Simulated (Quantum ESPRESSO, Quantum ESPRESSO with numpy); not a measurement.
# CdS (Greenockite): electron conductivity mass against V/V0, fitted and tested on a withheld row

The database entry behind the starting cell differs from later determinations by our own check (about 0.35 % long), so it need not match the best structure at ambient conditions.

System: CdS (Greenockite), 2 Cd and 2 S in the cell, space group P6_3mc. Cell as run: a = 4.197, b = 4.197, c = 6.827 Å, angles 90.0, 90.0, 120.0°, 4 atoms. From the study “CdS (Greenockite): band edges against volume”.

Method: DFT PBE, scalar-relativistic, plane waves, PseudoDojo norm-conserving pseudopotentials, table sr-pbe-0.4.1-standard (Quantum ESPRESSO 7.5). Settings shared by all rows: cutoff 102 Ry, 6×6×4 k-mesh. A parabola through the 5 volumes nearest rest with the conduction minimum at Γ gives dE_g/dlnV = -2.37 eV at V/V0 = 1, and the pressures give a bulk modulus of 54 GPa there, so the gap moves by 44 meV/GPa. Semilocal functionals usually give gaps that are too small, and light masses that are too light along with them. Spin–orbit coupling is left out, which can shift and split bands of the heavier elements.

Results; the value marked ? is withheld:

| V/V0 | electron conductivity mass (m_e) |
| --- | --- |
| 0.88 | 0.143 |
| 0.91 | 0.138 |
| 0.94 | 0.133 |
| 0.96 | 0.130 |
| 0.98 | 0.127 |
| 1 | 0.123 |
| 1.02 | 0.120 |
| 1.04 | 0.117 |
| 1.06 | ? |

What electron conductivity mass should the row at V/V0 = 1.06 hold? Fit a suitable law to the other rows.

**Law.** The mass of a Γ valley follows the gap, which moves smoothly with u = ln(V/V0), so a parabola in u serves. In symbols, m* = c0 + c1 u + c2 u², with electron conductivity mass in m_e.

**Fit.** Least squares on 8 rows gives c0 = 0.12336, c1 = -0.16259 and c2 = -0.071938.

| V/V0 | computed | fit | computed − fit |
| --- | --- | --- | --- |
| 0.88 | 0.143 | 0.1430 | 0.0000 |
| 0.91 | 0.138 | 0.1381 | -0.0001 |
| 0.94 | 0.133 | 0.1331 | -0.0001 |
| 0.96 | 0.130 | 0.1299 | 0.0001 |
| 0.98 | 0.127 | 0.1266 | 0.0004 |
| 1 | 0.123 | 0.1234 | -0.0004 |
| 1.02 | 0.120 | 0.1201 | -0.0001 |
| 1.04 | 0.117 | 0.1169 | 0.0001 |

At V0 the mass is 0.123 mₑ and changes by -1.3 % for each per cent of volume.

**Prediction.** At V/V0 = 1.06 the law predicts 0.1136 m_e. The computed value is 0.114 m_e, within one unit of its last digit of the prediction. The row lies beyond the fitted rows, so this is an extrapolation. The miss is of the size of the rounding of the printed values.

Wall times in the study that this comes from, which may hold more runs than are used here (Quantum ESPRESSO's pw.x, PBE, CdS, 4 atoms, cutoff 102 Ry), all on 4 MPI ranks of Arm Neoverse V2, shared host:

| run | k-mesh | dense mesh | runs | wall time |
| --- | --- | --- | --- | --- |
| SCF | 6×6×4 | – | 2 | 33 to 43 s each |
| cell relaxation | 6×6×4 | – | 10 | 71 s to 5.9 min each |
| states at fixed density | 12×12×6 | 12×12×6 | 9 | 65 s to 2 min each |
| bands at fixed density | – | – | 18 | 65 s to 1.8 min each |

Each time is that of one step. Some steps read the files of earlier runs, which need not all be listed here.

[Hosts, paths, dates, database ids (printed as entryN), source tags and the programs' standing remarks are cut or masked in the printed files.]
